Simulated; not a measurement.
# Direct or indirect: AgI (P6_3mc)

Space group P6_3mc (No. 186). a = 4.590 Å, b = 4.590 Å, c = 7.520 Å, α = 90.00°, β = 90.00°, γ = 120.00°
| atom | site | symmetry | x | y | z |
| --- | --- | --- | --- | --- | --- |
| I | 2b | 3m. | 0.3333 | 0.6667 | 0.5000 |
| Ag | 2b | 3m. | 0.3333 | 0.6667 | 0.1300 |

Method: PBE, independent particles, without spin-orbit coupling, line width 0.15 eV (Gaussian). The band structure gives a fundamental gap of 1.38 eV. The spectrum of vertical transitions near the edge:

| E (eV) | Im ε, E ∥ xy | Im ε, E ∥ z |
| --- | --- | --- |
| 0.90 | 0.00 | 0.00 |
| 1.02 | 0.00 | 0.00 |
| 1.14 | 0.00 | 0.00 |
| 1.26 | 0.06 | 0.03 |
| 1.38 | 0.26 | 0.20 |
| 1.50 | 0.56 | 0.53 |
| 1.62 | 0.78 | 0.81 |
| 1.74 | 0.91 | 0.98 |
| 1.86 | 0.98 | 1.08 |
| 1.98 | 1.03 | 1.15 |
| 2.10 | 1.07 | 1.21 |
| 2.22 | 1.11 | 1.26 |
| 2.34 | 1.14 | 1.31 |
| 2.46 | 1.18 | 1.36 |
| 2.58 | 1.23 | 1.41 |
| 2.70 | 1.28 | 1.46 |

Is the gap direct or indirect, and about where do vertical transitions set in?

Direct: the band path has its least direct gap at the fundamental one, 1.38 eV, and the curves rise from there. Lines are broadened by 0.15 eV, which spreads the edge.

Run times and hardware (PBE, AgI, 4 atoms, k-mesh 6×6×3, cutoff 420 eV), all on 4 threads of Intel Xeon Platinum 8488C (Sapphire Rapids), shared host:

| run | dense mesh | wall time |
| --- | --- | --- |
| SCF and bands | – | 4.8 s |
| SCF and optical response | 9×9×4 | 86 s |
